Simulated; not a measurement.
# F_O (+1) in a 54-atom cell of SrO (Fm-3m)

How does the lattice of SrO (Fm-3m) respond to F_O at charge +1, and which states lie at the filling edge? The model is a cell of 54 host atoms with 1 O taken out and 1 F put in.

Calculated with an electronic-structure code; plane-wave PAW DFT, r2SCAN; relaxation and single points of a defect supercell at fixed charge in a uniform background.

## 1. Set-up

The cell holds 54 atoms: 27 Sr, 26 O and 1 F. Its edges and angles: a = 10.947 Å, b = 10.947 Å, c = 10.947 Å, α = 60.0°, β = 60.0°, γ = 60.0°. It derives from SrO (space group Fm-3m). Nearest the centre at fractional (0.667, 0.667, 0.333): F52 at 0.00 Å, Sr27 at 2.58 Å, Sr33 at 2.58 Å, Sr31 at 2.58 Å, Sr43 at 2.58 Å, Sr45 at 2.58 Å, Sr49 at 2.58 Å, O46 at 3.65 Å. The cell carries charge +1.

Known beforehand: the electronic dielectric constant, 3.86, and the static one, 21.43, computed on the host (DFPT, PBEsol, on the r2SCAN cell), and a cell off the functional's own equilibrium shifts the ionic part.

The cell's shortest repeat is 10.9 Å.

## 2. Relaxation, r2SCAN

Each atom starts 0.05 Å or so off its site in a random direction: a symmetric start keeps its symmetry, and would miss off-centre moves and Jahn–Teller distortions. Forces are taken at one point at (¼, ¼, ¼). The cell holds 1 electron fewer than the neutral one, with a uniform background that keeps it neutral on the whole.

Input file qp1.relax/input.yaml:

```yaml
crystal:
  lattice:
    - [0.0, 7.74040792, 7.74040792]
    - [7.74040792, 0.0, 7.74040792]
    - [7.74040792, 7.74040792, 0.0]
  atoms:
    - { symbol: Sr, position: [0.16666667, 0.16666667, 0.16666667] }
    - { symbol: O, position: [0.0, 0.0, 0.0] }
    - { symbol: Sr, position: [0.16666667, 0.16666667, 0.5] }
    - { symbol: O, position: [0.0, 0.0, 0.33333333] }
    - { symbol: Sr, position: [0.16666667, 0.16666667, 0.83333333] }
    - { symbol: O, position: [0.0, 0.0, 0.66666667] }
    - { symbol: Sr, position: [0.16666667, 0.5, 0.16666667] }
    - { symbol: O, position: [0.0, 0.33333333, 0.0] }
    - { symbol: Sr, position: [0.16666667, 0.5, 0.5] }
    - { symbol: O, position: [0.0, 0.33333333, 0.33333333] }
    - { symbol: Sr, position: [0.16666667, 0.5, 0.83333333] }
    - { symbol: O, position: [0.0, 0.33333333, 0.66666667] }
    - { symbol: Sr, position: [0.16666667, 0.83333333, 0.16666667] }
    - { symbol: O, position: [0.0, 0.66666667, 0.0] }
    - { symbol: Sr, position: [0.16666667, 0.83333333, 0.5] }
    - { symbol: O, position: [0.0, 0.66666667, 0.33333333] }
    - { symbol: Sr, position: [0.16666667, 0.83333333, 0.83333333] }
    - { symbol: O, position: [0.0, 0.66666667, 0.66666667] }
    - { symbol: Sr, position: [0.5, 0.16666667, 0.16666667] }
    - { symbol: O, position: [0.33333333, 0.0, 0.0] }
    - { symbol: Sr, position: [0.5, 0.16666667, 0.5] }
    - { symbol: O, position: [0.33333333, 0.0, 0.33333333] }
    - { symbol: Sr, position: [0.5, 0.16666667, 0.83333333] }
    - { symbol: O, position: [0.33333333, 0.0, 0.66666667] }
    - { symbol: Sr, position: [0.5, 0.5, 0.16666667] }
    - { symbol: O, position: [0.33333333, 0.33333333, 0.0] }
    - { symbol: Sr, position: [0.5, 0.5, 0.5] }
    - { symbol: O, position: [0.33333333, 0.33333333, 0.33333333] }
    - { symbol: Sr, position: [0.5, 0.5, 0.83333333] }
    - { symbol: O, position: [0.33333333, 0.33333333, 0.66666667] }
    - { symbol: Sr, position: [0.5, 0.83333333, 0.16666667] }
    - { symbol: O, position: [0.33333333, 0.66666667, 0.0] }
    - { symbol: Sr, position: [0.5, 0.83333333, 0.5] }
    - { symbol: O, position: [0.33333333, 0.66666667, 0.33333333] }
    - { symbol: Sr, position: [0.5, 0.83333333, 0.83333333] }
    - { symbol: O, position: [0.33333333, 0.66666667, 0.66666667] }
    - { symbol: Sr, position: [0.83333333, 0.16666667, 0.16666667] }
    - { symbol: O, position: [0.66666667, 0.0, 0.0] }
    - { symbol: Sr, position: [0.83333333, 0.16666667, 0.5] }
    - { symbol: O, position: [0.66666667, 0.0, 0.33333333] }
    - { symbol: Sr, position: [0.83333333, 0.16666667, 0.83333333] }
    - { symbol: O, position: [0.66666667, 0.0, 0.66666667] }
    - { symbol: Sr, position: [0.83333333, 0.5, 0.16666667] }
    - { symbol: O, position: [0.66666667, 0.33333333, 0.0] }
    - { symbol: Sr, position: [0.83333333, 0.5, 0.5] }
    - { symbol: O, position: [0.66666667, 0.33333333, 0.33333333] }
    - { symbol: Sr, position: [0.83333333, 0.5, 0.83333333] }
    - { symbol: O, position: [0.66666667, 0.33333333, 0.66666667] }
    - { symbol: Sr, position: [0.83333333, 0.83333333, 0.16666667] }
    - { symbol: O, position: [0.66666667, 0.66666667, 0.0] }
    - { symbol: Sr, position: [0.83333333, 0.83333333, 0.5] }
    - { symbol: F, position: [0.66666667, 0.66666667, 0.33333333] }
    - { symbol: Sr, position: [0.83333333, 0.83333333, 0.83333333] }
    - { symbol: O, position: [0.66666667, 0.66666667, 0.66666667] }
  host:
    repeats: [3, 3, 3]
    atoms:
      - { symbol: Sr, position: [0.5, 0.5, 0.5] }
      - { symbol: O, position: [0.0, 0.0, 0.0] }
total_charge: 1
basis:
  ecutwfc: 500
  xc_grid: 2
hamiltonian:
  xc: r2scan
  pseudopotentials: { kind: paw, paw: { folder: soft_1 } }
kpoints:
  mp_grid: { grid: [1, 1, 1], shift: [0.25, 0.25, 0.25] }
scf:
  occupations: { method: fixed }
  max_iter: 60
output:
  forces: true
  charged_corrections:
    epsilon: 3.86
    static_epsilon: 21.43
    defect_position: [0.666667, 0.666667, 0.333333]
relax:
  f_tol: 0.02
  max_steps: 80
  random_displacement: { amplitude: 0.05, seed: 6930 }
checkpoint:
  write: "../qp1.relax.run"
  compress: false
  write_wavefunctions: true
  write_every: 100000
```

Started as:

```bash
$ dft run input.yaml --threads 4 --pin off --max-ram 15073MiB --backend cpu --events-out ev --progress --plain --runs-dir out
```

Numbers of over 12 decimals in the logs are rounded to 6 here.

The log of the run:

```text
[... repeated set-up lines and file paths are left out, and long positions are rounded to six places ...]
Engine: dft, aarch64-unknown-linux-gnu
Pseudopotentials: kind: paw
Pseudopotential: Sr, paw, valence charge 10, recommended cutoff 500 eV (meta_gga), soft_1/Sr.paw
Pseudopotential: O, paw, valence charge 6, recommended cutoff 500 eV (meta_gga), soft_1/O.paw
Pseudopotential: F, paw, valence charge 7, recommended cutoff 500 eV (meta_gga), soft_1/F.paw
Functional definition: r2SCAN
  parameter k0 = 0.174
  parameter k1 = 0.065
  parameter a1 = 4.9479
  exchange = r2scan_x(k0 = k0, k1 = k1, a1 = a1)
  correlation = r2scan_c
Crystal: 54 atoms, lattice volume = 927.516 Å³
Basis set: ecut = 500 eV, 23505 PW (Γ), exchange–correlation on 160×160×160 points (8 copies of the dense FFT grid, shifted against one another)
Bands: 270, of which v1, the nominal top of the filled ones, is band 216 counted from 1 (215 counted from 0)
Symmetry: 1 space group operations
k-points: 1
Non-local potential: Sr, projectors of the file, l = 0: 3, l = 1: 2, l = 2: 2
Non-local potential: O, projectors of the file, l = 0: 2, l = 1: 2, l = 2: 1
Non-local potential: F, projectors of the file, l = 0: 2, l = 1: 2, l = 2: 1
PAW form: soft (Blöchl's): semilocal exchange-correlation on the pseudo side does not see the compensation charge
PAW frozen core: Sr, regenerated for the run's functional (the file was generated under x = pbe(κ = 0.804, μ = 0.219515), c = pbe(β = 0.066725))
PAW frozen core: O, regenerated for the run's functional (the file was generated under x = pbe(κ = 0.804, μ = 0.219515), c = pbe(β = 0.066725))
PAW frozen core: F, regenerated for the run's functional (the file was generated under x = pbe(κ = 0.804, μ = 0.219515), c = pbe(β = 0.066725))
PAW one-centre angular grid: Sr, 302 points (default); XC on 160 Gauss nodes
PAW one-centre angular grid: O, 302 points (default); XC on 160 Gauss nodes
PAW one-centre angular grid: F, 302 points (default); XC on 160 Gauss nodes
Initial density: superposition of atomic densities (chi_scale 0.1, normalization cell, long waves kept (reshape's long-wave potential 0.22 eV rms))
Initial wavefunctions: pseudopotential atomic-orbital guess
Functional: x = r2scan, c = r2scan; τ floored in thin density (d = 2e-4 eV/Å³)
SCF iter   1: F=—  HF=-111693.881588 eV  |F-HF|=—  |Δ(HF+E_count)|=         —  Δρ=1.08e-1  dr2=1.18e2  dr2_τ=3.68e0  ethr=3.10e-3  ⟨swp⟩=13.0  Hψ=1270  notcnv=0  defer=54
preconditioner: auto → Resta (q_TF=auto, 2.402 Å⁻¹)  ε∞=3.2  [insulator: Δε(μ)=0.406 eV  Ē_g=16.147 eV  n_scr=228 (ndim 8)  ℏωp=23.7 eV  f_vac=0.000  ε∞_Penn≈3.2]
SCF iter   2: F=—  HF=-111684.947887 eV  |F-HF|=—  |Δ(HF+E_count)|=    8.93e0  Δρ=5.90e-2  dr2=2.30e1  dr2_τ=3.12e0  ethr=3.10e-3  ⟨swp⟩=7.0  Hψ=1061  notcnv=0  defer=50
SCF iter   3: F=—  HF=-111680.983917 eV  |F-HF|=—  |Δ(HF+E_count)|=    3.96e0  Δρ=2.26e-2  dr2=4.78e0  dr2_τ=1.87e-1  ethr=3.10e-3  ⟨swp⟩=4.0  Hψ=569  notcnv=0  defer=50
SCF iter   4: F=—  HF=-111681.943923 eV  |F-HF|=—  |Δ(HF+E_count)|=   9.60e-1  Δρ=1.27e-2  dr2=1.31e0  dr2_τ=1.02e-1  ethr=1.11e-3  ⟨swp⟩=7.0  Hψ=879  notcnv=0  defer=50
SCF iter   5: F=—  HF=-111681.720288 eV  |F-HF|=—  |Δ(HF+E_count)|=   2.24e-1  Δρ=6.10e-3  dr2=2.87e-1  dr2_τ=3.59e-2  ethr=3.03e-4  ⟨swp⟩=5.0  Hψ=582  notcnv=0  defer=53
SCF iter   6: F=—  HF=-111681.665766 eV  |F-HF|=—  |Δ(HF+E_count)|=   5.45e-2  Δρ=1.15e-3  dr2=1.93e-2  dr2_τ=5.42e-4  ethr=6.64e-5  ⟨swp⟩=5.0  Hψ=377  notcnv=0  defer=52
SCF iter   7: F=—  HF=-111681.662522 eV  |F-HF|=—  |Δ(HF+E_count)|=   3.24e-3  Δρ=2.95e-4  dr2=9.18e-4  dr2_τ=8.95e-5  ethr=4.46e-6  ⟨swp⟩=7.0  Hψ=502  notcnv=0  defer=52
SCF iter   8: F=—  HF=-111681.664197 eV  |F-HF|=—  |Δ(HF+E_count)|=   1.67e-3  Δρ=2.60e-4  dr2=5.31e-4  dr2_τ=5.56e-5  ethr=2.13e-7  ⟨swp⟩=3.0  Hψ=480  notcnv=0  defer=52
SCF iter   9: F=—  HF=-111681.664094 eV  |F-HF|=—  |Δ(HF+E_count)|=   1.03e-4  Δρ=4.14e-5  dr2=1.59e-5  dr2_τ=1.68e-6  ethr=1.23e-7  ⟨swp⟩=2.0  Hψ=409  notcnv=0  defer=52
SCF iter  10: F=-111681.664096 eV  HF=-111681.664096 eV  |F-HF|=6.06e-8  |Δ(HF+E_count)|=   2.69e-6  Δρ=7.73e-6  dr2=4.99e-7  dr2_τ=7.10e-8  ethr=2.31e-9  ⟨swp⟩=5.0  Hψ=925  notcnv=0
SCF 1 converged in 10 iterations: F = -111681.664096 eV  dr2 = 4.99e-7
  greatest PAW one-centre occupation: 0.989 electrons in one spin orbital (limit 2), on the Sr atom at site 52 (counted from 0), in its partial waves of l = 0
relax step   1: F+E_penalty+E_count = -111681.66409643 eV  Δ(F+E_penalty+E_count) = +0.000e0 eV  max|allowed force component| = 1.463e0 eV/Å  Δτ_max = 0.0000 Å  (10 SCF iters, dr2 threshold 1.00e-5 eV, accepted)
[... the SCF cycles and remarks between the steps are left out from here to the last step ...]
relax step   2: F+E_penalty+E_count = -111682.00126860 eV  Δ(F+E_penalty+E_count) = -3.372e-1 eV  max|allowed force component| = 1.196e0 eV/Å  Δτ_max = 0.1949 Å  (7 SCF iters, dr2 threshold 1.00e-4 eV, accepted)
relax step   3: F+E_penalty+E_count = -111682.52895324 eV  Δ(F+E_penalty+E_count) = -5.277e-1 eV  max|allowed force component| = 1.345e-2 eV/Å  Δτ_max = 0.0790 Å  (6 SCF iters, dr2 threshold 8.94e-5 eV, accepted)
iter 1 solved again at ethr=3.87e-9 eV; its pass at ethr=3.10e-3 eV (dr2=1.67e-5 eV) is discarded
SCF iter   1: F=—  HF=-111682.528962 eV  |F-HF|=—  |Δ(HF+E_count)|=         —  Δρ=4.84e-5  dr2=1.67e-5  dr2_τ=1.81e-6  ethr=3.87e-9  ⟨swp⟩=1.0  Hψ=676  notcnv=0  defer=52
SCF iter   2: F=—  HF=-111682.528961 eV  |F-HF|=—  |Δ(HF+E_count)|=   1.12e-6  Δρ=1.81e-5  dr2=2.51e-6  dr2_τ=5.53e-7  ethr=3.86e-9  ⟨swp⟩=2.0  Hψ=412  notcnv=0  defer=52
SCF iter   3: F=—  HF=-111682.528961 eV  |F-HF|=—  |Δ(HF+E_count)|=   2.82e-7  Δρ=9.71e-6  dr2=8.21e-7  dr2_τ=4.96e-8  ethr=5.81e-10  ⟨swp⟩=2.0  Hψ=304  notcnv=0  defer=52
SCF iter   4: F=—  HF=-111682.528961 eV  |F-HF|=—  |Δ(HF+E_count)|=   3.37e-7  Δρ=4.31e-6  dr2=1.37e-7  dr2_τ=8.39e-9  ethr=1.90e-10  ⟨swp⟩=2.0  Hψ=412  notcnv=0  defer=52
SCF iter   5: F=-111682.528961 eV  HF=-111682.528961 eV  |F-HF|=3.93e-10  |Δ(HF+E_count)|=   1.87e-8  Δρ=7.41e-7  dr2=6.70e-9  dr2_τ=5.48e-10  ethr=2.31e-11  ⟨swp⟩=5.0  Hψ=871  notcnv=0
SCF 4 converged in 5 iterations: F = -111682.528961 eV  dr2 = 6.70e-9
relax step   4: F+E_penalty+E_count = -111682.52896145 eV  Δ(F+E_penalty+E_count) = -8.212e-6 eV  max|allowed force component| = 1.302e-2 eV/Å  Δτ_max = 0.0000 Å  (5 SCF iters, accepted)
NSCF: frozen V_eff on 1 k-points
the band table was solved once a step of the walk had ended and its energy, with any forces and stress, was formed, with the checks that follow a solve (1438 applications of the Hamiltonian). They found nothing against the state; [...]
iter 1 solved again at ethr=1.52e-12 eV; its pass at ethr=3.10e-3 eV (dr2=6.55e-9 eV) is discarded
SCF iter   1: F=—  HF=-111682.528961 eV  |F-HF|=—  |Δ(HF+E_count)|=         —  Δρ=7.39e-7  dr2=6.67e-9  dr2_τ=5.44e-10  ethr=1.52e-12  ⟨swp⟩=2.0  Hψ=956  notcnv=0
SCF iter   2: F=-111682.528961 eV  HF=-111682.528961 eV  |F-HF|=2.04e-10  |Δ(HF+E_count)|=  5.38e-10  Δρ=4.35e-7  dr2=2.50e-9  dr2_τ=1.08e-10  ethr=1.52e-12  ⟨swp⟩=3.0  Hψ=571  notcnv=0
SCF 5 converged in 2 iterations: F = -111682.528961 eV  dr2 = 2.50e-9
NSCF: frozen V_eff on 1 k-points
the band table was solved once a step of the walk had ended and its energy, with any forces and stress, was formed, with the checks that follow a solve (962 applications of the Hamiltonian). They found nothing against the state; [...]
SCF converged after 2 iterations
Free energy (F): -111682.528961 eV
Harris-Foulkes:  -111682.528961 eV  (|F-HF|=2.04e-10)
Internal energy: -111682.528961 eV  (E = F + TS)
E sigma→0 (E₀):  -111682.528961 eV
Fermi energy:    7.494936 eV
--- Per-component energies (eV) ---
  E_band       = -1947.396153
  E_kinetic    = 10967.403729
  E_local      = -24203.734347  (includes V_loc(G=0)·N_el)
  E_nonlocal   = 7706.667920
  E_hartree    = 6503.668681
  E_xc         = -6424.824826
  E_vxc        = -7444.479437  (∫ρ·V_xc dr)
  E_paw        = -77702.422412  (= ΣΔE_a)
  E_vpaw       = -2408.745488  (= ΣTr[D̂ρ^β])
  E_aug_tail   = 0.007581  (compensation charges beyond the density's cutoff)
  E_vtau       = 428.147053  (kinetic-family band-sum trace: ∫τ·v_τ [+ j·A + Jᵃ·Aᵃ] dr)
  E_ewald      = -28524.490448
  E_core_change = -4.804838  (= ΣΔE_core)
  E_smearing   = -0.000000  (= −TS)
  E_closure    = -0.000000  (closes the sum)
  E_deformation_potential = 18.572347  (in the stress; not in F)
  Σ components = -111682.528961   (vs F -111682.528961, Δ=0.00e0)
--- Forces (eV/Å), atoms counted from 1 ---
  atom   1  Sr     0.00545844     0.00611709    -0.00590864
  atom   2  O      0.00454821    -0.00265335    -0.00140110
  [... 24 atoms left out ...]
  atom  27  Sr    -0.00111436     0.00069265     0.00978474
  [... 3 atoms left out ...]
  atom  31  Sr    -0.00225388     0.00695612    -0.00761151
  [... 1 atom left out ...]
  atom  33  Sr    -0.00407573     0.00766634     0.00135037
  [... 2 atoms left out ...]
  atom  36  O      0.00417594     0.00071849     0.00584793
  [... 6 atoms left out ...]
  atom  43  Sr     0.00915066     0.00520702    -0.00651163
  [... 1 atom left out ...]
  atom  45  Sr     0.00528047    -0.00556223    -0.00752893
  [... 2 atoms left out ...]
  atom  48  O     -0.00267426     0.00279821     0.00836850
  atom  49  Sr    -0.00074722     0.00380066    -0.01240360
  [... 2 atoms left out ...]
  atom  52  F     -0.00069454    -0.00037923     0.00203093
  [... 1 atom left out ...]
  atom  54  O     -0.00469608    -0.00981081     0.00570800
  max |Σ_I F_I| component: 5.08e-3 eV/Å
--- Charged-cell corrections in eV (Makov–Payne, q = +1.000 e, ε = 21.430) ---
  F (periodic)     = -111682.528961  (uncorrected; the corrections below are reported, never added to it)
  E_corr1          = +0.099502  (monopole, q²α_M/2εL)
  F Makov-Payne    = -111682.429459  (F + E_corr1; no measured alignment; for a localised charge, not one spread in a band: unchecked)
  no potential alignment in this run, which stands beside a crystal: run the host's input off dft write-host-input, and read the two finished runs by dft place-levels (neither reads a slab, a wire or a sheet, whose cell leaves a vacuum)
--- Band table (eV) ---
  k-point 0: bands = ["-25.9427", "-25.9055", "-25.9018", "-25.8996", [... 262 left out ...] "15.5323", "15.5549", "15.5678", "15.5682"]
--- Relaxed structure (4 steps of the walk, 4 accepted, 0 SCFs on fresh bases) ---
  F+E_penalty+E_count = -111682.52896145 eV   max|allowed force component| = 1.302e-2 eV/Å
  atoms:
    - { symbol: Sr, position: [0.166312, 0.167078, 0.167109] }
    - { symbol: O, position: [-0.000790, -0.000312, 0.000513] }
    [... 24 atoms left out ...]
    - { symbol: Sr, position: [0.493648, 0.494299, 0.505994] }
    [... 3 atoms left out ...]
    - { symbol: Sr, position: [0.493724, 0.839620, 0.160804] }
    [... 1 atom left out ...]
    - { symbol: Sr, position: [0.493601, 0.839529, 0.505935] }
    [... 2 atoms left out ...]
    - { symbol: O, position: [0.335803, 0.666746, 0.663896] }
    [... 6 atoms left out ...]
    - { symbol: Sr, position: [0.838867, 0.494469, 0.160712] }
    [... 1 atom left out ...]
    - { symbol: Sr, position: [0.838871, 0.494442, 0.505887] }
    [... 2 atoms left out ...]
    - { symbol: O, position: [0.666087, 0.336415, 0.663983] }
    - { symbol: Sr, position: [0.838887, 0.839632, 0.160749] }
    [... 2 atoms left out ...]
    - { symbol: F, position: [0.666196, 0.666863, 0.333495] }
    [... 1 atom left out ...]
    - { symbol: O, position: [0.666162, 0.666839, 0.664174] }
```

Wall time 94 s (4 threads of Arm Neoverse V2, shared host); peak memory 2.2 GiB.

Step by step:

```csv
step,energy less that of the first step (eV),largest force component (eV/Å)
1,0.0000,1.4632
2,-0.3372,1.1958
3,-0.8649,0.0134
4,-0.8649,0.0130
```

The atoms that moved most (Å, from the sites as typed, ahead of the random displacement, the mean shift of all atoms taken out):

```
atom      dx      dy      dz  length
Sr49   0.000   0.000   0.093   0.093
Sr27  -0.001   0.000  -0.092   0.092
Sr43  -0.092  -0.001   0.001   0.092
Sr31   0.000  -0.091   0.001   0.091
Sr33   0.091  -0.001   0.000   0.091
Sr45   0.000   0.091   0.001   0.091
 O36  -0.024   0.000   0.021   0.032
 O14   0.022   0.001  -0.022   0.031
```

The largest force component ends at 0.0130 eV/Å, within the tolerance of 0.02 eV/Å. The energy fell by 0.86 eV, counted from the randomly displaced start.

Neighbours of F52 at the end:

| atom | distance (Å) |
| --- | --- |
| Sr45 | 2.671 |
| Sr33 | 2.671 |
| Sr27 | 2.671 |
| Sr31 | 2.672 |
| Sr43 | 2.672 |
| Sr49 | 2.674 |
| O36 | 3.617 |
| O34 | 3.617 |
| O48 | 3.617 |
| O50 | 3.618 |
| O22 | 3.618 |
| O10 | 3.618 |
| O14 | 3.618 |
| O40 | 3.618 |
| O16 | 3.619 |
| O38 | 3.619 |

(Continued in part 2 of 2.)

[Logs are printed without paths, hosts, clocks, repeated set-up lines and the standing remarks that a program may print on its own settings, such as how far it seeks lower states.]

[Hosts, paths, dates, database ids (printed as entryN), source tags and the programs' standing remarks are cut or masked in the printed files.]

[A defect's name tells the site on which it was built; relaxed atoms can leave that site.]

[For some hosts the program warned that the k-mesh of the response run may be too coarse for force constants and the static dielectric constant; such warnings are not shown here.]
